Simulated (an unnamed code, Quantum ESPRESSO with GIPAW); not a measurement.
## Solid-state NMR of BaF2 (Frankdicksonite) by GIPAW

Wanted: NMR shieldings for each site of BaF2 (Frankdicksonite).

**The experiment to be reproduced.** 19F isotropic shift -14.3 ppm, in “NMR parameters in alkali, alkaline earth and rare earth fluorides from first principle calculations” (2011; arXiv:1105.1645). Shifts are on the scales named with the reference lines below.

Method: DFT, PBE, plane-wave PAW (pslibrary 1.0.0 recipes), scalar-relativistic, GIPAW; a patched development version of the program, in Quantum ESPRESSO with GIPAW 8.0dev (patched build).

Report form: the programs' logs are mostly left out.

### Step 1. Set-up

The structure is cubic, space group Fm-3m (No. 225). Conventional cell: a = 6.200 Å, b = 6.200 Å, c = 6.200 Å, α = 90.00°, β = 90.00°, γ = 90.00°. Nearest to Ba lie 8 F at 2.68 Å. F has 4 Ba at 2.68 Å nearest. Farther neighbours and most contacts between anions are not listed.

The cell is an entry of the Crystallography Open Database.

### Step 2. Self-consistent run

First the ground state. The response equations take the occupied wavefunctions as exact, so conv_thr is set much tighter than for an energy. No empty states are asked for: the response is solved without them. The mesh has a spacing of 0.36 Å⁻¹ at most. The PAW files were made with ld1.x from the pslibrary 1.0.0 recipes, with GIPAW reconstruction switched on (the recipe of F slightly mended, as the packaged one fails to give a sound file).

The input, run_scf.py:

```python
from ase import Atoms
from ase.calculators.espresso import Espresso, EspressoProfile

atoms = Atoms(
    ['Ba', 'F', 'F'],
    cell=[
        [0.00000000, 3.10005000, 3.10005000],
        [3.10005000, 0.00000000, 3.10005000],
        [3.10005000, 3.10005000, 0.00000000],
    ],
    scaled_positions=[
        [0.00000000, 0.00000000, 0.00000000],
        [0.75000000, 0.75000000, 0.75000000],
        [0.25000000, 0.25000000, 0.25000000],
    ],
    pbc=True,
)
atoms.calc = Espresso(
    profile=EspressoProfile(command='mpirun -np 4 pw.x -nk 4', pseudo_dir='./'),
    pseudopotentials={
        'Ba': 'Ba.pbe-spn-kjpaw_psl.1.0.0-gipaw.UPF',
        'F': 'F.pbe-n-kjpaw_psl.1.0.0-gipaw.UPF',
    },
    input_data={
        'control': {'calculation': 'scf', 'prefix': 'x', 'outdir': './tmp/'},
        'system': {'ecutwfc': 55, 'ecutrho': 330, 'nbnd': 12},
        'electrons': {'conv_thr': 1.0e-10, 'mixing_beta': 0.7, 'electron_maxstep': 100},
    },
    kpts=(5, 5, 5),
    koffset=(0, 0, 0),
)
print('energy', atoms.get_potential_energy(), 'eV')
```

ASE writes espresso.pwi from it and starts pw.x, whose log goes to espresso.pwo.

The input, espresso.pwi:

```
&CONTROL
   calculation      = 'scf'
   outdir           = './tmp/'
   prefix           = 'x'
   pseudo_dir       = './'
/
&SYSTEM
   nbnd             = 12
   ecutwfc          = 55
   ecutrho          = 330
   ntyp             = 2
   nat              = 3
   ibrav            = 0
/
&ELECTRONS
   electron_maxstep = 100
   conv_thr         = 1e-10
   mixing_beta      = 0.7
/
&IONS
/
&CELL
/
&FCP
/
&RISM
/
ATOMIC_SPECIES
Ba 137.327 Ba.pbe-spn-kjpaw_psl.1.0.0-gipaw.UPF
F 18.998403163 F.pbe-n-kjpaw_psl.1.0.0-gipaw.UPF

K_POINTS automatic
5 5 5  0 0 0

CELL_PARAMETERS angstrom
0.00000000000000 3.10005000000000 3.10005000000000
3.10005000000000 0.00000000000000 3.10005000000000
3.10005000000000 3.10005000000000 0.00000000000000

ATOMIC_POSITIONS angstrom
Ba 0.0000000000 0.0000000000 0.0000000000  
F 4.6500750000 4.6500750000 4.6500750000  
F 1.5500250000 1.5500250000 1.5500250000
```

The run is started by

```sh
$ python run_scf.py
```

Run time: 8.6 s. Hardware: 4 MPI ranks of Arm Neoverse V1, shared host; peak memory 0.44 GiB.

It converged in 15 cycles to an estimated accuracy of 1e-11 Ry, on 10 irreducible k-points.

### Step 3. Shieldings

The job finds the current that a weak uniform field induces (applied as a long wave, q_gipaw) and the field that this current makes at each nucleus. On atoms with p or d valence electrons much of the paramagnetic part arises close to the nucleus, where the PAW partial waves rebuild the true states. pawproj makes the reconstruction use the PAW data sets' own projectors.

The input, nmr.in:

```
&inputgipaw
  job = 'nmr'
  prefix = 'x'
  tmp_dir = './tmp/'
  restart_mode = 'from_scratch'
  verbosity = 'low'
  q_gipaw = 0.01
  spline_ps = .true.
  conv_threshold = 1.0d-14
  use_nmr_macroscopic_shape = .false.
  pawproj(1) = .true.
  pawproj(2) = .true.
/
```

The run is started by

```sh
$ mpirun -np 4 gipaw.x -in nmr.in > nmr.out
```

Elapsed: 44 s, on 4 MPI ranks; peak memory 0.33 GiB; 3 min of CPU time.

The f-sum rule is met to 0.0045 of 24.6 (0.02 %). Converged shieldings require that this miss be small, but a small miss does not prove them. This build smooths some augmentation functions of the files as it reads them, which, it says, moves results; by how much was not measured here.

From the symmetric part of each tensor, with principal values σ11 ≤ σ22 ≤ σ33: σ_iso is their mean, the span is σ33 − σ11 and the skew 3(σ_iso − σ22)/span. (gipaw.x prints an anisotropy in another convention.)

```csv
site,atom no.,atoms in cell,σ_iso (ppm),span (ppm),skew
Ba,1,1,5269,0,-
F,2,2,138.3,0.0,-
```

The macroscopic shape term is switched off. For a spherical sample the valence susceptibility of this run would add about 9 ppm to every site, a rough estimate, since the susceptibility converges slowly and lacks part of the PAW terms. Differences within the crystal don't depend on it, but shieldings of different compounds can't be compared to better than a few ppm without it.

Ba and F sit on cubic site symmetry, where the tensor must be isotropic.

How the isotropic values are made up (ppm). The core part is that of the free atom's core; bare is the current of the smooth valence states; the last two are what the PAW spheres add to the diamagnetic and the paramagnetic current:

```csv
site,core,bare,"reconstruction, dia","reconstruction, para"
Ba,6129.8,105.6,-38.7,-927.4
F,306.4,60.4,43.0,-271.4
```

The quadrupolar nuclei (137Ba) sit on sites where the field gradient vanishes by symmetry, so they have no quadrupolar coupling.

### Step 4. NMR parameters by site

Spectra are read against a reference compound, and shifts rise as shieldings fall. A slope other than one corrects for the functional's tendency to overstate or understate differences of shielding.

Reference lines, from the same functional and files: 19F: δ = (71.5 − σ) / 1.404, zero at CFCl3, fitted to 6 measured values, from CdF2, KF, LiF, MgF2, NaF and ZnF2, with a scatter of 3.3 ppm r.m.s. (this compound left out) (CaF2 fall off this line, as semilocal functionals put their cations' empty d or f shells too low, and are left out), on σ without the shape term. Kinds of site that fitted badly were split off after the misses were seen, so the scatter is that of the points kept.

Covalently bonded atoms count as neighbours within 1.18 times the sum of their radii. Otherwise a cation's neighbours lie within 1.2 times its shortest bond (1.3 for large cations, each anion's radius taken off where they differ), and an anion's are the cations that count it.

```csv
site,atom no.,atoms in cell,surroundings,bonds (Å),δ_iso (ppm)
Ba,1,1,BaF8,2.685,-
F,2,2,bound to Ba4,2.685,-47.6
```

Simulated spectrum, 19F MAS at 100 kHz, 14.1 T (565.1 MHz), lines broadened by 2 ppm; rigid lattice, with dipolar and J couplings left out: a single narrow line at -47.6 ppm.

### Step 5. Cost against result

Each row names what was changed: another functional shows how far the paramagnetic term hangs on the exchange-correlation form; another cutoff tests the basis; another mesh tests the sampling of the zone.

Changes of σ_iso (ppm) against the run above (PBE, cutoffs 55 and 330 Ry, mesh 5×5×5, 3.5 min). Times are CPU times of pw.x and gipaw.x together, on 4 MPI ranks of Arm Neoverse V1, shared host; on a shared host they are rough. A run is marked as doubtful where the f-sum miss passes 0.015 electrons, or that much for each three atoms in larger cells (with Tl, Pb, Hg, Bi or Sn a third of that, or a mesh spacing over 0.26 Å⁻¹), or where the susceptibility is unphysically large.

```csv
run,CPU time,f-sum miss,Ba,F
LDA,3.4 min,0.0044,-79.9,-24.5
cutoffs 40 and 320 Ry (marked),2.8 min,0.027,+1.4,+0.6
mesh 3×3×3 (coarse on purpose),97 s,0.0098,-9.8,-5.7
Wu-Cohen,3.4 min,0.0043,-25.8,-5.4
cutoffs 70 and 420 Ry,5.4 min,8.0e-4,+0.7,+0.2
```

The largest move is -79.9 ppm, on Ba, from LDA.

### Step 6. A run with a fault

One more run, with a slip of the kind that is easily made.

The input, scf.in:

```
&control
  calculation = 'scf'
  prefix = 'x'
  outdir = './tmp/'
  pseudo_dir = './'
/
&system
  ibrav = 0
  nat = 3
  ntyp = 2
  ecutwfc = 55
  ecutrho = 330
  nbnd = 12
/
&electrons
  conv_thr = 1.0d-05
  mixing_beta = 0.7
  electron_maxstep = 100
/
ATOMIC_SPECIES
  Ba 137.327 Ba.pbe-spn-kjpaw_psl.1.0.0-gipaw.UPF
  F 18.998 F.pbe-n-kjpaw_psl.1.0.0-gipaw.UPF
CELL_PARAMETERS angstrom
  0.00000000 3.10005000 3.10005000
  3.10005000 0.00000000 3.10005000
  3.10005000 3.10005000 0.00000000
ATOMIC_POSITIONS crystal
  Ba 0.00000000 0.00000000 0.00000000
  F 0.75000000 0.75000000 0.75000000
  F 0.25000000 0.25000000 0.25000000
K_POINTS automatic
  5 5 5 0 0 0
```

The run is started by

```sh
$ mpirun -np 4 pw.x -nk 4 -in scf.in > scf.out
```

This SCF reached its threshold; then the response:

nmr.in is that of step 3.

The run is started by

```sh
$ mpirun -np 4 gipaw.x -in nmr.in > nmr.out
```

Wall time 45 s (4 MPI ranks); peak memory 0.33 GiB.

The run ends without an error, but the fault (a loose SCF threshold) moves σ_iso of Ba by +1.7 ppm (both without the shape term); the f-sum rule is missed by 0.014 electrons. Its numbers are not to be used. Errors of the ground-state wavefunctions pass into the induced current.

### Step 7. Comparison with the measured values

```csv
quantity,site,measured,calculated,difference
19F isotropic shift (ppm),F,-14.3,-47.6,-33.3
```

### Step 8. Summary of results

* 19F shift: -47.6 ppm
* 137Ba shielding without shape term: 5269 ppm

**Reading.** 19F has one site (bound to Ba4), with isotropic shift -47.6 ppm. Verdict on the shifts: 19F poor, missed by 33.4 ppm at most, 10.2 times the scatter of its line. Going to cutoffs 70 and 420 Ry changes no isotropic shielding by more than 0.70 ppm, so the main run is converged in that respect. A finer mesh was not carried through on these files. The cheaper run with mesh 3×3×3 takes about 45 % of the time and is off by 5.7 ppm on F, and by 9.8 ppm at most. The largest change with the functional is 79.9 ppm in absolute shielding; part of that drops out once each functional has its own reference line. Spin-orbit coupling is missing, which matters for Ba. The scalar-relativistic files are used with non-relativistic response operators, which weighs most on the heavy atoms' own shieldings. The reference line is applied to F outside the kinds of site or the range that it was fitted on, so that the measured shift can be met; the miss may be far above the line's scatter. This build of gipaw.x prints that it is not audited and that its numbers are no references by themselves. It also reports spline_ps as false although the input sets it; why was not traced.

[Logs are printed without paths, hosts, clocks, repeated set-up lines and the standing remarks that a program may print on its own settings, such as how far it seeks lower states.]

[Hosts, paths, dates, database ids (printed as entryN), source tags and the programs' standing remarks are cut or masked in the printed files.]

[Where no reference line passes its bar on scatter, no shift is given, so a measured shift of this compound may stand uncompared.]
